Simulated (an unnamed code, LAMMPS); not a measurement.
## F in place of O at several sites of amorphous 29Ga2O3-71GeO2 (mol %) (86 atoms)

At which site of amorphous 29Ga2O3-71GeO2 (mol %) (86 atoms) does F in place of O cost least, and what about the site decides it?

Program: the unnamed code. Level of theory: Kohn-Sham DFT, PBE, PAW (set soft_1), plane waves. Results are calculated unless marked as measured.

### Step 1. The structure

The cell holds 86 atoms: 14 Ga, 17 Ge and 55 O. Cell: a = 10.551 Å, b = 10.551 Å, c = 10.551 Å, α = 90.0°, β = 90.0°, γ = 90.0°. 86 atoms (14 Fe, 17 Ge, 55 O) placed at random at 4.17 g/cm³, melted at 5000 K for 10 ps at fixed volume with the Morse and Coulomb pair potential with partial charges (Pedone, Malavasi, Menziani, Cormack and Segre, J. Phys. Chem. B 110, 11780 (2006)). Quenched from 5000 K to 300 K at 100 K/ps and fixed volume, held 5 ps, then minimised at fixed cell. Then Fe was replaced by Ga and the cell scaled by 1.006 (the potential has no terms for the new elements, so the cell is a start for a DFT relaxation).

What the set-up can't give: The quench rate of 100 K/ps is many orders above laboratory rates, so the cell is likely richer in defects and strain than a real sample. The network of bonds at the start is that of the classical potential that made the cell, and needn't be the one that DFT or experiment would give. Sampling is at Γ alone, for a cell whose shortest periodic width is 11 Å.

### Step 2. Single point at the start

The forces at the start show how far the geometry lies from a minimum of this functional.

input.yaml

```yaml
crystal:
  lattice:
    - [10.55103, 0.0, 0.0]
    - [0.0, 10.55103, 0.0]
    - [0.0, 0.0, 10.55103]
  atoms:
    - { symbol: Ga, position: [0.17149, 0.4034, 0.70025] }
    - { symbol: Ga, position: [0.72837, 0.04088, 0.46146] }
    - { symbol: Ga, position: [0.81869, 0.6188, 0.06303] }
    - { symbol: Ga, position: [0.67729, 0.28319, 0.72568] }
    - { symbol: Ga, position: [0.53044, 0.71339, 0.10118] }
    - { symbol: Ga, position: [0.41147, 0.22924, 0.88956] }
    - { symbol: Ga, position: [0.07839, 0.52435, 0.9682] }
    - { symbol: Ga, position: [0.79019, 0.89529, 0.24144] }
    - { symbol: Ga, position: [0.39087, 0.25011, 0.59485] }
    - { symbol: Ga, position: [0.62075, 0.52595, 0.87829] }
    - { symbol: Ga, position: [0.57655, 0.35708, 0.07674] }
    - { symbol: Ga, position: [0.33912, 0.46717, 0.18216] }
    - { symbol: Ga, position: [0.44839, 0.02861, 0.4005] }
    - { symbol: Ga, position: [0.51084, 0.5781, 0.59145] }
    - { symbol: Ge, position: [0.03962, 0.95894, 0.85337] }
    - { symbol: Ge, position: [0.14277, 0.05191, 0.55425] }
    - { symbol: Ge, position: [0.34922, 0.58413, 0.90534] }
    - { symbol: Ge, position: [0.5727, 0.3419, 0.39656] }
    - { symbol: Ge, position: [0.10461, 0.91021, 0.27106] }
    - { symbol: Ge, position: [0.57002, 0.03149, 0.13344] }
    - { symbol: Ge, position: [0.05458, 0.60808, 0.28173] }
    - { symbol: Ge, position: [0.3308, 0.72109, 0.35959] }
    - { symbol: Ge, position: [0.92608, 0.24151, 0.95678] }
    - { symbol: Ge, position: [0.865, 0.25493, 0.27862] }
    - { symbol: Ge, position: [0.53391, 0.99622, 0.70237] }
    - { symbol: Ge, position: [0.29012, 0.15595, 0.14609] }
    - { symbol: Ge, position: [0.14747, 0.33328, 0.39795] }
    - { symbol: Ge, position: [0.80837, 0.70407, 0.48153] }
    - { symbol: Ge, position: [0.7434, 0.87225, 0.91321] }
    - { symbol: Ge, position: [0.33896, 0.90698, 0.93784] }
    - { symbol: Ge, position: [0.8846, 0.5466, 0.73081] }
    - { symbol: O, position: [0.90234, 0.86996, 0.87936] }
    - { symbol: O, position: [0.71429, 0.47537, 0.04193] }
    - { symbol: O, position: [0.68229, 0.71558, 0.93251] }
    - { symbol: O, position: [0.41078, 0.93414, 0.78896] }
    - { symbol: O, position: [0.66065, 0.94622, 0.79449] }
    - { symbol: O, position: [0.71791, 0.31469, 0.32633] }
    - { symbol: O, position: [0.08161, 0.99967, 0.69703] }
    - { symbol: O, position: [0.53633, 0.39959, 0.55078] }
    - { symbol: O, position: [0.65962, 0.63716, 0.49543] }
    - { symbol: O, position: [0.33426, 0.0791, 0.98079] }
    - { symbol: O, position: [0.72923, 0.18219, 0.57744] }
    - { symbol: O, position: [0.80588, 0.2564, 0.84891] }
    - { symbol: O, position: [0.55042, 0.35047, 0.87429] }
    - { symbol: O, position: [0.88141, 0.25304, 0.1152] }
    - { symbol: O, position: [0.56514, 0.9726, 0.54578] }
    - { symbol: O, position: [0.48783, 0.90036, 0.06527] }
    - { symbol: O, position: [0.2327, 0.26052, 0.27144] }
    - { symbol: O, position: [0.85396, 0.09841, 0.32784] }
    - { symbol: O, position: [0.49405, 0.20298, 0.43552] }
    - { symbol: O, position: [0.10465, 0.9543, 0.42826] }
    - { symbol: O, position: [0.35706, 0.30194, 0.06341] }
    - { symbol: O, position: [0.96343, 0.8656, 0.20464] }
    - { symbol: O, position: [0.00245, 0.45313, 0.67214] }
    - { symbol: O, position: [0.73114, 0.48391, 0.73807] }
    - { symbol: O, position: [0.21603, 0.54131, 0.81513] }
    - { symbol: O, position: [0.10076, 0.20223, 0.5035] }
    - { symbol: O, position: [0.18276, 0.02608, 0.18653] }
    - { symbol: O, position: [0.63013, 0.99339, 0.28539] }
    - { symbol: O, position: [0.29837, 0.28804, 0.75951] }
    - { symbol: O, position: [0.72227, 0.95164, 0.05875] }
    - { symbol: O, position: [0.30784, 0.07958, 0.55439] }
    - { symbol: O, position: [0.59176, 0.17718, 0.06232] }
    - { symbol: O, position: [0.98899, 0.34592, 0.33535] }
    - { symbol: O, position: [0.48053, 0.5397, 0.01635] }
    - { symbol: O, position: [0.40974, 0.65626, 0.23263] }
    - { symbol: O, position: [0.98793, 0.58566, 0.13406] }
    - { symbol: O, position: [0.796, 0.86059, 0.43408] }
    - { symbol: O, position: [0.46837, 0.57934, 0.77387] }
    - { symbol: O, position: [0.25668, 0.375, 0.52568] }
    - { symbol: O, position: [0.49633, 0.40281, 0.262] }
    - { symbol: O, position: [0.36836, 0.87644, 0.36485] }
    - { symbol: O, position: [0.16551, 0.74346, 0.29476] }
    - { symbol: O, position: [0.91802, 0.58326, 0.88906] }
    - { symbol: O, position: [0.36488, 0.74098, 0.94932] }
    - { symbol: O, position: [0.23943, 0.54046, 0.04756] }
    - { symbol: O, position: [0.92881, 0.64024, 0.3824] }
    - { symbol: O, position: [0.8674, 0.67694, 0.63366] }
    - { symbol: O, position: [0.4262, 0.09254, 0.21619] }
    - { symbol: O, position: [0.17769, 0.50062, 0.31501] }
    - { symbol: O, position: [0.7105, 0.72288, 0.17975] }
    - { symbol: O, position: [0.0439, 0.35386, 0.93482] }
    - { symbol: O, position: [0.17248, 0.89242, 0.92014] }
    - { symbol: O, position: [0.37423, 0.64695, 0.49494] }
    - { symbol: O, position: [0.51271, 0.15926, 0.7248] }
    - { symbol: O, position: [0.99919, 0.09852, 0.92832] }
kpoints:
  mp_grid: { grid: [1, 1, 1] }
hamiltonian:
  xc: pbe
  pseudopotentials: { kind: paw, paw: { folder: soft_1 } }
scf:
  occupations: { method: fixed }
output:
  forces: true
```

The run is started by

```
> dft run input.yaml --threads 4 --pin off --max-ram 8192MiB --backend cpu --events-out ev --progress --plain --runs-dir out
```

Numbers of over 12 decimals in the logs are rounded to 6 here.

What it wrote:

```text
[...]
Pseudopotentials: kind: paw
Pseudopotential: Ga, paw, valence charge 13, recommended cutoff 420 eV (normal), soft_1/Ga.paw
Pseudopotential: Ge, paw, valence charge 14, recommended cutoff 420 eV (normal), soft_1/Ge.paw
Pseudopotential: O, paw, valence charge 6, recommended cutoff 420 eV (normal), soft_1/O.paw
[... 5 lines on functional and potentials left out ...]
Crystal: 86 atoms, lattice volume = 1174.585 Å³
Basis set: ecut = 420 eV, 22983 PW (Γ), exchange–correlation on 144×144×144 points (8 copies of the dense FFT grid, shifted against one another)
Bands: 461, of which v1, the nominal top of the filled ones, is band 375 counted from 1 (374 counted from 0)
Symmetry: 1 space group operations
Space group: P1 (ITA 1), of the structure as read, at distance tolerance 1.1e-4 Å
k-points: 1
[... 7 lines on functional and potentials left out ...]
Initial density: superposition of atomic densities (chi_scale 0.1, normalization cell, long waves kept (reshape's long-wave potential 0.64 eV rms))
Initial wavefunctions: pseudopotential atomic-orbital guess
[...]
SCF iter   1: F=—  HF=-157200.846836 eV  |F-HF|=—  |Δ(HF+E_count)|=         —  Δρ=1.05e-1  dr2=8.25e1  ethr=3.10e-3  ⟨swp⟩=4.0  Hψ=1531  notcnv=0  defer=82
preconditioner: auto → Resta (q_TF=auto, 2.532 Å⁻¹)  ε∞=3.2  [insulator: Δε(μ)=1.301 eV  Ē_g=20.160 eV  n_scr=340 (ndim 8)  ℏωp=29.7 eV  f_vac=0.127  ε∞_Penn≈3.2]
[...]
SCF iter  14: F=—  HF=-157175.632513 eV  |F-HF|=—  |Δ(HF+E_count)|=   2.11e-7  Δρ=3.46e-6  dr2=1.42e-7  ethr=1.33e-11  ⟨swp⟩=4.0  Hψ=1376  notcnv=0
SCF iter  15: F=-157175.632513 eV  HF=-157175.632513 eV  |F-HF|=3.78e-10  |Δ(HF+E_count)|=   2.47e-9  Δρ=1.34e-6  dr2=2.45e-8  ethr=1.33e-11  ⟨swp⟩=4.0  Hψ=1355  notcnv=0
SCF 1 converged in 15 iterations: F = -157175.632513 eV  dr2 = 2.45e-8
[...]
SCF converged after 15 iterations
Free energy (F): -157175.632513 eV
Harris-Foulkes:  -157175.632513 eV  (|F-HF|=3.78e-10)
Internal energy: -157175.632513 eV  (E = F + TS)
E sigma→0 (E₀):  -157175.632513 eV
Fermi energy:    5.321643 eV
--- Per-component energies (eV) ---
[...]
Σ components = -157175.632513   (vs F -157175.632513, Δ=0.00e0)
--- Forces (eV/Å), atoms counted from 1 ---
  atom   1  Ga    -0.18613310     0.14919792     0.02444884
  atom   2  Ga     0.59128905     1.32142147     0.89542694
  atom   3  Ga    -1.04044320     0.14188338     0.20425231
  atom   4  Ga     1.65094555    -1.36627793     0.44338826
[...]
atom  86  O      0.77945576    -0.38755932     0.57958076
  max |Σ_I F_I| component: 2.72e-5 eV/Å
```

Run time: 27 s. Hardware: 4 threads of Arm Neoverse V1, shared host; peak memory 1.7 GiB; 91 s of CPU time.

The r.m.s. force at the start is 0.89 eV/Å.

### Step 3. Relaxation

The atoms are relaxed in the fixed cell, aiming at the force tolerance of the input.

input.yaml

```yaml
crystal:
  lattice:
    - [10.55103, 0.0, 0.0]
    - [0.0, 10.55103, 0.0]
    - [0.0, 0.0, 10.55103]
  atoms:
    [... the 86 atom lines of step 2 ...]
kpoints:
  mp_grid: { grid: [1, 1, 1] }
hamiltonian:
  xc: pbe
  pseudopotentials: { kind: paw, paw: { folder: soft_1 } }
scf:
  occupations: { method: fixed }
output:
  forces: true
relax:
  f_tol: 0.05
  max_steps: 120
```

What it wrote:

```text
[...]
Crystal: 86 atoms, lattice volume = 1174.585 Å³
Basis set: ecut = 420 eV, 22983 PW (Γ), exchange–correlation on 144×144×144 points (8 copies of the dense FFT grid, shifted against one another)
Bands: 461, of which v1, the nominal top of the filled ones, is band 375 counted from 1 (374 counted from 0)
Symmetry: 1 space group operations
[...]
k-points: 1
[...]
SCF iter   1: F=—  HF=-157200.846836 eV  |F-HF|=—  |Δ(HF+E_count)|=         —  Δρ=1.05e-1  dr2=8.25e1  ethr=3.10e-3  ⟨swp⟩=4.0  Hψ=1531  notcnv=0  defer=82
[...]
SCF iter  10: F=—  HF=-157175.632509 eV  |F-HF|=—  |Δ(HF+E_count)|=   1.40e-4  Δρ=9.18e-5  dr2=9.09e-5  ethr=2.38e-8  ⟨swp⟩=2.0  Hψ=739  notcnv=0  defer=84
SCF iter  11: F=-157175.632508 eV  HF=-157175.632508 eV  |F-HF|=5.77e-7  |Δ(HF+E_count)|=   9.38e-7  Δρ=2.62e-5  dr2=8.82e-6  ethr=8.33e-9  ⟨swp⟩=4.0  Hψ=1352  notcnv=0
SCF 1 converged in 11 iterations: F = -157175.632508 eV  dr2 = 8.82e-6
[...]
relax step   1: F+E_penalty+E_count = -157175.63250840 eV  Δ(F+E_penalty+E_count) = +0.000e0 eV  max|allowed force component| = 2.473e0 eV/Å  Δτ_max = 0.0000 Å  (11 SCF iters, dr2 threshold 6.25e-5 eV, accepted)
[...]
relax step   2: F+E_penalty+E_count = -157179.56194045 eV  Δ(F+E_penalty+E_count) = -3.929e0 eV  max|allowed force component| = 1.234e0 eV/Å  Δτ_max = 0.1637 Å  (8 SCF iters, dr2 threshold 1.00e-4 eV, accepted)
[...]
relax step   3: F+E_penalty+E_count = -157181.20749037 eV  Δ(F+E_penalty+E_count) = -1.646e0 eV  max|allowed force component| = 6.329e-1 eV/Å  Δτ_max = 0.2000 Å  (8 SCF iters, dr2 threshold 9.51e-5 eV, accepted)
relax step   4: F+E_penalty+E_count = -157181.77618840 eV  Δ(F+E_penalty+E_count) = -5.687e-1 eV  max|allowed force component| = 3.950e-1 eV/Å  Δτ_max = 0.2000 Å  (7 SCF iters, dr2 threshold 9.97e-5 eV, accepted)
relax step   5: F+E_penalty+E_count = -157182.20147757 eV  Δ(F+E_penalty+E_count) = -4.253e-1 eV  max|allowed force component| = 2.923e-1 eV/Å  Δτ_max = 0.2000 Å  (8 SCF iters, dr2 threshold 4.11e-5 eV, accepted)
relax step   6: F+E_penalty+E_count = -157182.42594757 eV  Δ(F+E_penalty+E_count) = -2.245e-1 eV  max|allowed force component| = 3.773e-1 eV/Å  Δτ_max = 0.2000 Å  (8 SCF iters, dr2 threshold 3.33e-5 eV, accepted)
relax step   7: F+E_penalty+E_count = -157182.43920582 eV  Δ(F+E_penalty+E_count) = -1.326e-2 eV  max|allowed force component| = 6.153e-1 eV/Å  Δτ_max = 0.1809 Å  (7 SCF iters, dr2 threshold 7.80e-5 eV, accepted)
relax step   8: F+E_penalty+E_count = -157182.74677611 eV  Δ(F+E_penalty+E_count) = -3.076e-1 eV  max|allowed force component| = 4.322e-1 eV/Å  Δτ_max = 0.2000 Å  (8 SCF iters, dr2 threshold 1.00e-4 eV, accepted)
relax step   9: F+E_penalty+E_count = -157182.99295369 eV  Δ(F+E_penalty+E_count) = -2.462e-1 eV  max|allowed force component| = 3.758e-1 eV/Å  Δτ_max = 0.2000 Å  (7 SCF iters, dr2 threshold 9.21e-5 eV, accepted)
relax step  10: F+E_penalty+E_count = -157183.23526243 eV  Δ(F+E_penalty+E_count) = -2.423e-1 eV  max|allowed force component| = 2.348e-1 eV/Å  Δτ_max = 0.1906 Å  (7 SCF iters, dr2 threshold 6.97e-5 eV, accepted)
relax step  11: F+E_penalty+E_count = -157183.45454686 eV  Δ(F+E_penalty+E_count) = -2.193e-1 eV  max|allowed force component| = 2.469e-1 eV/Å  Δτ_max = 0.2000 Å  (8 SCF iters, dr2 threshold 2.15e-5 eV, accepted)
relax step  12: F+E_penalty+E_count = -157183.63651011 eV  Δ(F+E_penalty+E_count) = -1.820e-1 eV  max|allowed force component| = 2.699e-1 eV/Å  Δτ_max = 0.1950 Å  (7 SCF iters, dr2 threshold 2.38e-5 eV, accepted)
relax step  13: F+E_penalty+E_count = -157183.80460106 eV  Δ(F+E_penalty+E_count) = -1.681e-1 eV  max|allowed force component| = 2.887e-1 eV/Å  Δτ_max = 0.2000 Å  (7 SCF iters, dr2 threshold 7.28e-5 eV, accepted)
relax step  14: F+E_penalty+E_count = -157183.86977058 eV  Δ(F+E_penalty+E_count) = -6.517e-2 eV  max|allowed force component| = 3.335e-1 eV/Å  Δτ_max = 0.1957 Å  (7 SCF iters, dr2 threshold 8.33e-5 eV, accepted)
relax step  15: F+E_penalty+E_count = -157184.06988080 eV  Δ(F+E_penalty+E_count) = -2.001e-1 eV  max|allowed force component| = 4.918e-1 eV/Å  Δτ_max = 0.2000 Å  (7 SCF iters, dr2 threshold 1.00e-4 eV, accepted)
relax step  16: F+E_penalty+E_count = -157184.05696113 eV  Δ(F+E_penalty+E_count) = +1.292e-2 eV  max|allowed force component| = 1.487e0 eV/Å  Δτ_max = 0.1974 Å  (7 SCF iters, dr2 threshold 1.00e-4 eV, rejected (line search))
relax step  17: F+E_penalty+E_count = -157184.17105088 eV  Δ(F+E_penalty+E_count) = -1.012e-1 eV  max|allowed force component| = 5.054e-1 eV/Å  Δτ_max = 0.0961 Å  (9 SCF iters, accepted)
relax step  18: F+E_penalty+E_count = -157184.24271931 eV  Δ(F+E_penalty+E_count) = -7.167e-2 eV  max|allowed force component| = 4.361e-1 eV/Å  Δτ_max = 0.1000 Å  (6 SCF iters, dr2 threshold 1.00e-4 eV, accepted)
relax step  19: F+E_penalty+E_count = -157184.32011997 eV  Δ(F+E_penalty+E_count) = -7.740e-2 eV  max|allowed force component| = 3.038e-1 eV/Å  Δτ_max = 0.1461 Å  (7 SCF iters, dr2 threshold 1.00e-4 eV, accepted)
relax step  20: F+E_penalty+E_count = -157184.37500572 eV  Δ(F+E_penalty+E_count) = -5.489e-2 eV  max|allowed force component| = 2.483e-1 eV/Å  Δτ_max = 0.2000 Å  (7 SCF iters, dr2 threshold 4.48e-5 eV, accepted)
relax step  21: F+E_penalty+E_count = -157184.30522125 eV  Δ(F+E_penalty+E_count) = +6.978e-2 eV  max|allowed force component| = 3.058e-1 eV/Å  Δτ_max = 0.2000 Å  (8 SCF iters, dr2 threshold 2.99e-5 eV, rejected (line search))
relax step  22: F+E_penalty+E_count = -157184.39521324 eV  Δ(F+E_penalty+E_count) = -2.021e-2 eV  max|allowed force component| = 1.804e-1 eV/Å  Δτ_max = 0.0451 Å  (10 SCF iters, accepted)
relax step  23: F+E_penalty+E_count = -157184.39426224 eV  Δ(F+E_penalty+E_count) = +9.510e-4 eV  max|allowed force component| = 1.059e-1 eV/Å  Δτ_max = 0.1000 Å  (6 SCF iters, dr2 threshold 1.72e-5 eV, rejected (line search))
relax step  24: F+E_penalty+E_count = -157184.40295383 eV  Δ(F+E_penalty+E_count) = -7.741e-3 eV  max|allowed force component| = 9.034e-2 eV/Å  Δτ_max = 0.0500 Å  (9 SCF iters, accepted)
relax step  25: F+E_penalty+E_count = -157184.40507979 eV  Δ(F+E_penalty+E_count) = -2.126e-3 eV  max|allowed force component| = 5.720e-2 eV/Å  Δτ_max = 0.0439 Å  (9 SCF iters, accepted)
[...]
relax step  26: F+E_penalty+E_count = -157184.40664532 eV  Δ(F+E_penalty+E_count) = -1.566e-3 eV  max|allowed force component| = 1.920e-2 eV/Å  Δτ_max = 0.0309 Å  (9 SCF iters, accepted)
SCF converged after 9 iterations
Free energy (F): -157184.406645 eV
[...]
Internal energy: -157184.406645 eV  (E = F + TS)
E sigma→0 (E₀):  -157184.406645 eV
Fermi energy:    4.576382 eV
[...]
Σ components = -157184.406645   (vs F -157184.406645, Δ=0.00e0)
--- Forces (eV/Å), atoms counted from 1 ---
  atom   1  Ga     0.01116968    -0.00102355     0.00029320
  atom   2  Ga     0.00096557     0.00847195     0.00020096
  atom   3  Ga    -0.00528019    -0.00290727    -0.00005308
  atom   4  Ga    -0.00173024    -0.01054802    -0.00287681
[...]
atom  86  O     -0.00576639     0.00288042     0.00898206
  max |Σ_I F_I| component: 2.42e-5 eV/Å
--- Relaxed structure (26 steps of the walk, 23 accepted, 0 SCFs on fresh bases) ---
  F+E_penalty+E_count = -157184.40664532 eV   max|allowed force component| = 1.920e-2 eV/Å
  atoms:
    - { symbol: Ga, position: [0.187734, 0.420290, 0.700386] }
    - { symbol: Ga, position: [0.763291, 0.047195, 0.521996] }
    - { symbol: Ga, position: [0.823287, 0.621405, 0.060158] }
    - { symbol: Ga, position: [0.713563, 0.298142, 0.738536] }
[...]
- { symbol: O, position: [1.033745, 0.099391, 0.944094] }
```

It took 5.9 min on 4 threads; peak memory 1.7 GiB; 22 min of CPU time.

The relaxation converged after 26 steps, 8.77 eV below its start, with a largest force component of 0.019 eV/Å.

(Part 1 of 3 ends here.)

[Logs are printed without paths, hosts, clocks, repeated set-up lines and the standing remarks that a program may print on its own settings, such as how far it seeks lower states.]

[Hosts, paths, dates, database ids (printed as entryN), source tags and the programs' standing remarks are cut or masked in the printed files.]
